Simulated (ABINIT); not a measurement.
# K2PtC2 (P-3m1): a self-consistent loop beyond G0W0, cycle by cycle, part 3 of 3

Aim: iterate the self-energy on K2PtC2 (P-3m1) and follow the gap from cycle to cycle.

ABINIT 10.8.3; LDA and many-body steps on it, plane waves. Known limits of the many-body steps: not at the basis limit; mesh may overstate the screening; no spin polarisation; d states lean on the start; no spin-orbit coupling; coarse k mesh.

So far. Step 10 (evGW, cycle 1): Against G0W0 in ABINIT (3×3×2 mesh, 100 bands, screening to 106.1 eV, Godby-Needs plasmon pole), the gap moves by +0.233 eV. Step 13 (evGW, cycle 2): Against the cycle before, the gap moves by +0.013 eV.

### Step 14. Screening, 3×3×2 mesh, 100 bands, screening to 106.1 eV

This step: RPA screening on LDA, plane waves, norm-conserving pseudopotentials.

File run.abi:

```
acell 3*1.0 Angstrom
rprim 
  5.138339320813 -0.000000000003 0.000000000000
  -2.569169660404 4.449932385090 0.000000000000
  0.000000000000 0.000000000000 5.194543300000
ntypat 3
znucl 19 78 6
natom 5
typat 1 1 2 3 3
xred 
  0.333333333333 0.666666666667 0.778237730000
  0.666666666667 0.333333333333 0.221762270000
  0.000000000000 0.000000000000 0.500000000000
  0.000000000000 0.000000000000 0.877886530000
  0.000000000000 0.000000000000 0.122113470000
pp_dirpath "pseudos"
pseudos "K.upf, Pt.upf, C.upf"
ecut 37
ngkpt 3 3 2
nshiftk 1
shiftk 0 0 0
kptopt 1
chksymbreak 0
istwfk *1
occopt 1
irdwfk 1
optdriver 3
nband 100
ecuteps 3.9
inclvkb 2
awtr 1
symchi 1
gwcalctyp 10
mbpt_sciss 1.081 eV
nqptdm 1
qptdm 
  0 0 0
indata_prefix "in"
outdata_prefix "out"
tmpdata_prefix "tmp"
```

Run with:

```console
> OMP_NUM_THREADS=1 mpirun -n 4 abinit run.abi > log
```

Numbers of over 12 decimals in the logs are rounded to 6 here.

The program printed:

```text
.Version 10.8.3 of ABINIT. v10.8.2 released Aug 2026.

 Symmetries : space group P-3 m 1 (#164); Bravais hP (primitive hexag.)
[... echo of the input left out ...]
== DATASET  1 ==================================================================
-   mpi_nproc: 4, omp_nthreads: 1 (-1 if OMP is not activated)

--- !DatasetInfo
iteration_state: {dtset: 1, }
dimensions: {natom: 5, nkpt: 6, mband: 100, nsppol: 1, nspinor: 1, nspden: 1, mpw: 8625, }
cutoff_energies: {ecut:  37.0, pawecutdg:  -1.0, }
[...]
[... chi0 elements left out ...]
 For q-point:  0.000010 0.000020 0.000030
  dielectric constant =  18.2578
  dielectric constant without local fields =  21.2878

  Average fulfillment of the sum rule on Im[epsilon] for q-point    1 :     53.86  [%]
[... wings left out ...]
== END DATASET(S) ==============================================================
================================================================================

 -outvars: echo values of variables after computation  --------
           etotal      0.0000000000E+00
            nband         100
             nkpt           6
          spgroup         164
 [... the other variables as echoed above ...]

 Calculation completed.
```

Elapsed: 22 s, on 4 MPI ranks of Arm Neoverse V1, shared host; peak memory 1.2 GiB.

Numbers from this step:

```
ε∞ with local fields, on this mesh, along the program's q direction : 18.26
the same without local fields                                       : 21.29
plasma frequency                                                    : 22.60 eV
plane waves in the screening matrix                                 : 315
```

This screening uses the functional's bands under a rigid shift, the mean opening of the cycle before.

### Step 15. Screening, 3×3×2 mesh, 100 bands, screening to 106.1 eV

This step: RPA screening on LDA from quasiparticle energies, plane waves, norm-conserving pseudopotentials.

Changes to run.abi since step 14:

```diff
@@ -32,7 +32,11 @@
 symchi 1
+irdqps 1
 gwcalctyp 10
-mbpt_sciss 1.081 eV
-nqptdm 1
+nqptdm 5
 qptdm 
-  0 0 0
+  0.3333333333 0.0000000000 0.0000000000
+  0.3333333333 0.3333333333 0.0000000000
+  0.0000000000 0.0000000000 0.5000000000
+  0.3333333333 0.0000000000 0.5000000000
+  0.3333333333 0.3333333333 0.5000000000
 indata_prefix "in"
```

File mrgscr.stdin:

```
2
merged
q0_SCR
out_SCR
1
```

Run with:

```console
> OMP_NUM_THREADS=1 mpirun -n 4 abinit run.abi > log; mrgscr < mrgscr.stdin
```

The program printed:

```text
.Version 10.8.3 of ABINIT. v10.8.2 released Aug 2026.

 Symmetries : space group P-3 m 1 (#164); Bravais hP (primitive hexag.)
[... echo of the input left out ...]
== DATASET  1 ==================================================================
-   mpi_nproc: 4, omp_nthreads: 1 (-1 if OMP is not activated)

--- !DatasetInfo
iteration_state: {dtset: 1, }
dimensions: {natom: 5, nkpt: 6, mband: 100, nsppol: 1, nspinor: 1, nspden: 1, mpw: 8625, }
cutoff_energies: {ecut:  37.0, pawecutdg:  -1.0, }
[...]
q-point number  1        q = ( 0.333333, 0.000000, 0.000000) [r.l.u.]
--------------------------------------------------------------------------------
[... chi0 elements left out ...]
  Average fulfillment of the sum rule on Im[epsilon] for q-point    2 :     62.24  [%]

--------------------------------------------------------------------------------
  q-point number  2        q = ( 0.333333, 0.333333, 0.000000) [r.l.u.]
--------------------------------------------------------------------------------
[... chi0 elements left out ...]
  Average fulfillment of the sum rule on Im[epsilon] for q-point    3 :     58.81  [%]

 [... 3 further q-points ...]
```

The job ended after 30 s (4 MPI ranks; peak memory 0.99 GiB).

This step gave:

```yaml
plasma_frequency: 22.60 eV
plane_waves_in_the_screening_matrix: 315
```

This screening reads the quasiparticle levels of the cycle before.

### Step 16. evGW, cycle 3

This step: evGW on LDA, plane waves, norm-conserving pseudopotentials.

Changes to run.abi since step 15:

```diff
@@ -26,12 +26,10 @@
 irdwfk 1
-optdriver 3
+optdriver 4
 nband 100
-ecuteps 3.9
-inclvkb 2
-awtr 1
-symchi 1
-irdqps 1
 gwcalctyp 10
-nqptdm 5
-qptdm 
+ecutsigx 37
+symsigma 1
+nkptgw 6
+kptgw 
+  0.0000000000 0.0000000000 0.0000000000
   0.3333333333 0.0000000000 0.0000000000
@@ -41,2 +39,13 @@
   0.3333333333 0.3333333333 0.5000000000
+bdgw 
+  14 26
+  14 26
+  14 26
+  14 26
+  14 26
+  14 26
+ecuteps 3.9
+irdscr 1
+ppmodel 1
+irdqps 1
 indata_prefix "in"
```

Run with:

```console
> OMP_NUM_THREADS=1 mpirun -n 4 abinit run.abi > log
```

The program printed:

```text
.Version 10.8.3 of ABINIT. v10.8.2 released Aug 2026.

 Symmetries : space group P-3 m 1 (#164); Bravais hP (primitive hexag.)
[... echo of the input left out ...]
== DATASET  1 ==================================================================
-   mpi_nproc: 4, omp_nthreads: 1 (-1 if OMP is not activated)

--- !DatasetInfo
iteration_state: {dtset: 1, }
dimensions: {natom: 5, nkpt: 6, mband: 100, nsppol: 1, nspinor: 1, nspden: 1, mpw: 8625, }
cutoff_energies: {ecut:  37.0, pawecutdg:  -1.0, }
[...]
.  kptgw no:  4; Maximum DeltaE = (  -0.002   0.000) for band index:  1
.  kptgw no:  5; Maximum DeltaE = (  -0.004  -0.004) for band index:  1
.  kptgw no:  6; Maximum DeltaE = (  -0.005  -0.000) for band index:  1

== END DATASET(S) ==============================================================
================================================================================

 -outvars: echo values of variables after computation  --------
           etotal      0.0000000000E+00
            nband         100
             nkpt           6
          spgroup         164
 [... the other variables as echoed above ...]

 Calculation completed.
```

It took 1.7 min on 4 MPI ranks; peak memory 1.5 GiB; 6.7 min of CPU time.

Numbers from this step:

- quasiparticle gap on the mesh: 2.112 eV
- gap of the density functional on the mesh: 1.142 eV
- k of the valence top: 0, 0, 0.5
- k of the conduction bottom: 0.3333, 0, 0.5
- least direct quasiparticle gap on the computed points: 2.148 eV

Against the cycle before, the gap moves by +0.002 eV.

### Step 17. The runs together

Times are wall times on 4 MPI ranks of Arm Neoverse V1, shared host, good to a factor of about two. A run's time includes the screening step that it read.

```csv
run,mesh,bands,screening cutoff (eV),DFT gap (eV),gap on the mesh (eV),direct (eV),ε∞ used,time
G0W0,3×3×2,100,106.1,1.142,1.864,1.899,28.76,65 s
"evGW0, cycle 1",3×3×2,100,106.1,1.142,2.029,2.066,28.76,2.5 min
"evGW0, cycle 2",3×3×2,100,106.1,1.142,1.939,1.975,28.76,2.5 min
"evGW0, cycle 3",3×3×2,100,106.1,1.142,1.947,1.983,28.76,2.5 min
"evGW, cycle 1",3×3×2,100,106.1,1.142,2.097,2.132,19.41,2.6 min
"evGW, cycle 2",3×3×2,100,106.1,1.142,2.110,2.145,18.36,2.5 min
"evGW, cycle 3",3×3×2,100,106.1,1.142,2.112,2.148,18.26,2.5 min
```

### Step 18. Summary of results

```json
{"G0W0": "1.864 eV", "evGW0, cycle 1": "2.029 eV", "evGW0, cycle 2": "1.939 eV", "evGW0, cycle 3": "1.947 eV", "evGW, cycle 1": "2.097 eV", "evGW, cycle 2": "2.110 eV", "evGW, cycle 3": "2.112 eV", "known limits": "not at the basis limit; mesh may overstate the screening; no spin polarisation; d states lean on the start; no spin-orbit coupling; coarse k mesh"}
```

In words: Only the bands that the input lists are updated; the others, empty or deep, keep the functional's energies or take a rigid shift. The evGW loop starts from the last levels of evGW0, so its cycles and time come on top of those. evGW0 ends at 1.95 eV, +0.08 eV from G0W0, after 3 cycles that took 5.1 min beside the first screening; the last moved the gap by 0.008 eV. evGW ends at 2.11 eV, +0.25 eV from G0W0, after 3 cycles that took 7.6 min beside the first screening; the last moved the gap by 0.002 eV. The first cycle of evGW0 takes the full correction, without the factor Z, so it overshoots the one-shot value. Bands and cutoff are finite, so the gap is not at the basis limit. The miss can reach some tenths of an eV and take either sign; the mesh is an error of its own. A denser mesh or path gives a starting gap of 0.82 eV: the GW mesh misses a band edge, so its gaps are not the fundamental one. The 3×3×2 mesh is coarse for this cell, which bears on the long-range parts of exchange and screening. For the LDA start: The RPA ε∞ on this mesh reaches over 25; with a narrow direct gap a coarse mesh can overstate it, and the correction is then too small. In the updated screening the q = 0 part is built from Kohn-Sham bands under a rigid shift, the other q from the quasiparticle levels. The runs have no spin polarisation. For a closed low-spin shell that is the natural state; where a d or f shell is open it is a constraint, and the gap is then not the crystal's own. With d states at the gap, one-shot GW leans hard on its start. The many-body steps are scalar-relativistic: spin-orbit coupling is not in them.

[Paths, hosts, dates, memory and timing lines, banners, echoed tables and standing remarks are left out of the program output.]

[Logs are printed without paths, hosts, clocks, repeated set-up lines and the standing remarks that a program may print on its own settings, such as how far it seeks lower states.]

[Runs of the session that timed out or met a known fault of the program may be left out.]

[Hosts, paths, dates, database ids (printed as entryN), source tags and the programs' standing remarks are cut or masked in the printed files.]

[G0W0 gaps are taken among the corrected bands and points alone; a level outside them can change the order at an edge.]

[Where the unnamed code stands beside ABINIT at settings called matched, ABINIT's density can come from a denser mesh and the files from another edition; pairs whose starting gaps differed by over 0.03 eV were left out, so agreement reads better than it is.]
